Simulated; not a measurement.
# CuS (Fm-3m): phonon inputs changed

Wanted: the effect of changed and faulty phonon settings on CuS (Fm-3m).

Main program and level: unnamed code; DFT PBEsol, scalar-relativistic, plane waves, norm-conserving pseudopotentials.

Most raw output is cut from this account.

## 1. The starting structure

The structure is cubic, space group Fm-3m (No. 225). Conventional cell: a = 4.801 Å, b = 4.801 Å, c = 4.801 Å, α = 90.00°, β = 90.00°, γ = 90.00°. Nearest to Cu lie 6 S at 2.40 Å. S has 6 Cu at 2.40 Å nearest. Farther neighbours and most contacts between anions are not listed.

## 2. Zone-centre response

The cell comes from relaxations at this level that are not shown. The zone centre is the only wavevector solved here; it holds the modes that light can see, as far as symmetry allows. No field response is asked, since the mesh shows no gap.

Contents of input.yaml:

```yaml
crystal:
  lattice:
    - [0.0, 2.4002778716, 2.4002778716]
    - [2.4002778716, 0.0, 2.4002778716]
    - [2.4002778716, 2.4002778716, 0.0]
  atoms:
    - { symbol: Cu, position: [0.0, 0.0, 0.0] }
    - { symbol: S, position: [0.5, 0.5, 0.5] }
kpoints:
  mp_grid: { grid: [16, 16, 16] }
hamiltonian:
  xc: pbesol
  pseudopotentials: { kind: nc }
scf:
  occupations: { method: methfessel_paxton, width: 0.15 }
output:
  eigenvalues: true
phonons:
  method: dfpt
```

Launch:

```
dft run input.yaml --threads 4 --pin off --max-ram 7168MiB --backend cpu --events-out ev --progress --plain --runs-dir out
```

The job ended after 83 s (4 threads of Arm Neoverse N1, shared host; peak memory 1.8 GiB).

This step gave:

| Item | Value |
| --- | --- |
| volume per atom | 13.83 Å³ |
| gap on the k-mesh | 0 eV |
| sum-rule residual before enforcement | 2.20e-4 eV/Å² |
| point group | m-3m |
| highest optical mode at the zone centre (no LO-TO term) | 243.6 cm⁻¹ |
| lowest optical zone-centre mode | 243.6 cm⁻¹ |

Patterns of degenerate modes are one choice out of their space. Modes at Γ, with each element's share of the kinetic energy:

| mode | frequency (cm⁻¹) | symmetry | Cu % | S % |
| --- | --- | --- | --- | --- |
| 1 | 0.0 | acoustic | 66 | 34 |
| 2 | 0.0 | acoustic | 66 | 34 |
| 3 | 0.0 | acoustic | 66 | 34 |
| 4 | 243.6 | T1u | 34 | 66 |
| 5 | 243.6 | T1u | 34 | 66 |
| 6 | 243.6 | T1u | 34 | 66 |

Displacements in mode 4 (243.6 cm⁻¹), the largest set to 1:
```
Cu1  0.00  0.00 -0.50
S2   0.00  0.00  1.00
```

Before it was imposed, the acoustic sum rule was missed by 2.2e-4 eV/Å². Small misses are needed for a sound result but don't prove that mesh and cutoff are converged. The lowest optical mode is real, 244 cm⁻¹.

## 3. Test: fixed occupations

The change under test: fixed occupations. Fixed occupations suit insulators. Against the base run the input also has a 2×2×2 q mesh and a cap on SCF iterations.

input.yaml, the sections that differ from step 2:

```yaml
scf:
  occupations: { method: fixed }
  max_iter: 100
phonons:
  method: dfpt
  qmesh: [2, 2, 2]
  temperatures: { t_max: 1000, t_step: 50 }
  qpath:
    path:
      - [[0.0, 0.0, 0.0], [0.5, 0.0, 0.5], [0.625, 0.25, 0.625]]
      - [[0.375, 0.375, 0.75], [0.0, 0.0, 0.0], [0.5, 0.5, 0.5], [0.5, 0.25, 0.75], [0.5, 0.0, 0.5]]
    npoints: 10
# crystal, kpoints, hamiltonian, output: as in step 2
```

The job ended after 0.06 s (4 threads; peak memory 0.069 GiB).

The input was rejected at the start.

The program's message: “Error: inconsistent input (scf.occupations.method, magnetization): a σ = 0 step fill (method: fixed, or a smearing width below the step floor) cannot realise an odd electron count (25) without a locke …”

The fault put into the input: fixed occupations on a metal.

## 4. Test: Methfessel-Paxton smearing 0.05 eV

The change under test: Methfessel-Paxton smearing 0.05 eV. Smearing changes how the states near the Fermi level or the gap screen a displacement. Against the base run the input also has a 2×2×2 q mesh.

Edit input.yaml of step 3 so:

```diff
@@ -14,4 +14,3 @@
 scf:
-  occupations: { method: fixed }
-  max_iter: 100
+  occupations: { method: methfessel_paxton, width: 0.05 }
 output:
```

Run time: 5.8 min. Hardware: 4 threads; peak memory 4.3 GiB.

Numbers from this step:

```yaml
sum_rule_residual_before_enforcement: 1.96e-4 eV/Å²
lowest_frequency_on_the_path: -10.98 cm⁻¹
highest_frequency_on_the_path_or_at_a_solved_wavevector: 305.9 cm⁻¹
highest_optical_mode_at_the_zone_centre_no_lo_to_term: 244.0 cm⁻¹
lowest_optical_zone_centre_mode: 244.0 cm⁻¹
lowest_mode_on_the_q_mesh_acoustic_modes_at_gamma_apart: 20.97 cm⁻¹
```

Frequencies (cm⁻¹) solved at each irreducible wavevector; negative means imaginary. Frequencies by wavevector, by row:

| q in reciprocal lattice units | star | mode 1 | mode 2 | mode 3 | mode 4 | mode 5 | mode 6 |
| --- | --- | --- | --- | --- | --- | --- | --- |
| 0 0 0 | 1 | 0 | 0 | 0 | 244 | 244 | 244 |
| 0 0 -0.5 | 4 | 21 | 21 | 151 | 151 | 189.7 | 290.8 |
| 0 -0.5 -0.5 | 3 | 84.8 | 84.8 | 134.7 | 270.4 | 270.4 | 305.9 |

Patterns of degenerate modes are one choice out of their space. Modes at Γ, with each element's share of the kinetic energy:

| mode | frequency (cm⁻¹) | symmetry | Cu % | S % |
| --- | --- | --- | --- | --- |
| 1 | 0.0 | acoustic | 66 | 34 |
| 2 | 0.0 | acoustic | 66 | 34 |
| 3 | 0.0 | acoustic | 66 | 34 |
| 4 | 244.0 | T1u | 34 | 66 |
| 5 | 244.0 | T1u | 34 | 66 |
| 6 | 244.0 | T1u | 34 | 66 |

With Methfessel-Paxton smearing 0.05 eV the modes at Γ move by up to 0.4 cm⁻¹.

## 5. Test: coarser exchange-correlation grid

The change under test: coarser exchange-correlation grid. A coarse grid for exchange and correlation breaks translation symmetry slightly, which shows in the acoustic modes. Against the base run the input also has a 2×2×2 q mesh.

Edit input.yaml of step 4 so:

```diff
@@ -14,3 +14,3 @@
 scf:
-  occupations: { method: methfessel_paxton, width: 0.05 }
+  occupations: { method: methfessel_paxton, width: 0.15 }
 output:
@@ -26 +26,3 @@
     npoints: 10
+basis:
+  xc_grid: 1
```

Elapsed: 8.4 min, on 4 threads; peak memory 6.7 GiB.

The run was cut off at the time limit after its SCF cycle had converged; no result of it is taken.

The program's message: “Warning: RAYON_NUM_THREADS=4 ignor”

## 6. Test: spin polarisation on

The change under test: spin polarisation on. A non-magnetic cell should fall back to the same result. Against the base run the input also has Gaussian smearing of 0.05 eV.

Contents of input.yaml:

```yaml
crystal:
  lattice:
    - [0.0, 2.4002778716, 2.4002778716]
    - [2.4002778716, 0.0, 2.4002778716]
    - [2.4002778716, 2.4002778716, 0.0]
  atoms:
    - { symbol: Cu, position: [0.0, 0.0, 0.0], spin: 1.0 }
    - { symbol: S, position: [0.5, 0.5, 0.5] }
kpoints:
  mp_grid: { grid: [16, 16, 16] }
hamiltonian:
  xc: pbesol
  pseudopotentials: { kind: nc }
scf:
  occupations: { method: gaussian, width: 0.05 }
output:
  eigenvalues: true
  populations: true
magnetization:
  spin_polarized: true
phonons:
  method: dfpt
```

Wall time 2.6 min (4 threads); peak memory 2.8 GiB; 10 min of CPU time.

Numbers from this step:

* sum-rule residual before enforcement: 5.96e-4 eV/Å²
* highest optical mode at the zone centre (no LO-TO term): 243.7 cm⁻¹
* lowest optical zone-centre mode: 243.7 cm⁻¹

Patterns of degenerate modes are one choice out of their space. The modes at Γ (shares of kinetic energy by element, %):

| mode | frequency (cm⁻¹) | symmetry | Cu % | S % |
| --- | --- | --- | --- | --- |
| 1 | 0.0 | acoustic | 66 | 34 |
| 2 | 0.0 | acoustic | 66 | 34 |
| 3 | 0.0 | acoustic | 66 | 34 |
| 4 | 243.7 | T1u | 34 | 66 |
| 5 | 243.7 | T1u | 34 | 66 |
| 6 | 243.7 | T1u | 34 | 66 |

With spin polarisation on the modes at Γ move by up to 0.1 cm⁻¹.

## 7. What came out

| Quantity | Value |
| --- | --- |
| highest optical mode at the zone centre (no LO-TO term), base | 244 cm⁻¹ |
| lowest optical zone-centre mode, base | 244 cm⁻¹ |
| highest optical mode at the zone centre (no LO-TO term), Methfessel-Paxton smearing 0.05 eV | 244 cm⁻¹ |
| lowest optical zone-centre mode, Methfessel-Paxton smearing 0.05 eV | 244 cm⁻¹ |
| highest optical mode at the zone centre (no LO-TO term), spin polarisation on | 244 cm⁻¹ |
| lowest optical zone-centre mode, spin polarisation on | 244 cm⁻¹ |

With fixed occupations the run was refused at the start: fixed occupations on a metal. With Methfessel-Paxton smearing 0.05 eV the modes at Γ move by up to 0.4 cm⁻¹. With coarser exchange-correlation grid the run was stopped at its time limit after 502 s, which says nothing on the setting. With spin polarisation on the modes at Γ move by up to 0.1 cm⁻¹. With no gap, or one that is small against the smearing, the frequencies hang on the k mesh and the smearing, most of all near Kohn anomalies. The base run is without spin polarisation, although the cell has an odd electron count. These are harmonic frequencies at zero temperature: anharmonic shifts, linewidths and thermal expansion are left out.

[Logs are printed without paths, hosts, clocks, repeated set-up lines and the standing remarks that a program may print on its own settings, such as how far it seeks lower states.]

[Hosts, paths, dates, database ids (printed as entryN), source tags and the programs' standing remarks are cut or masked in the printed files.]
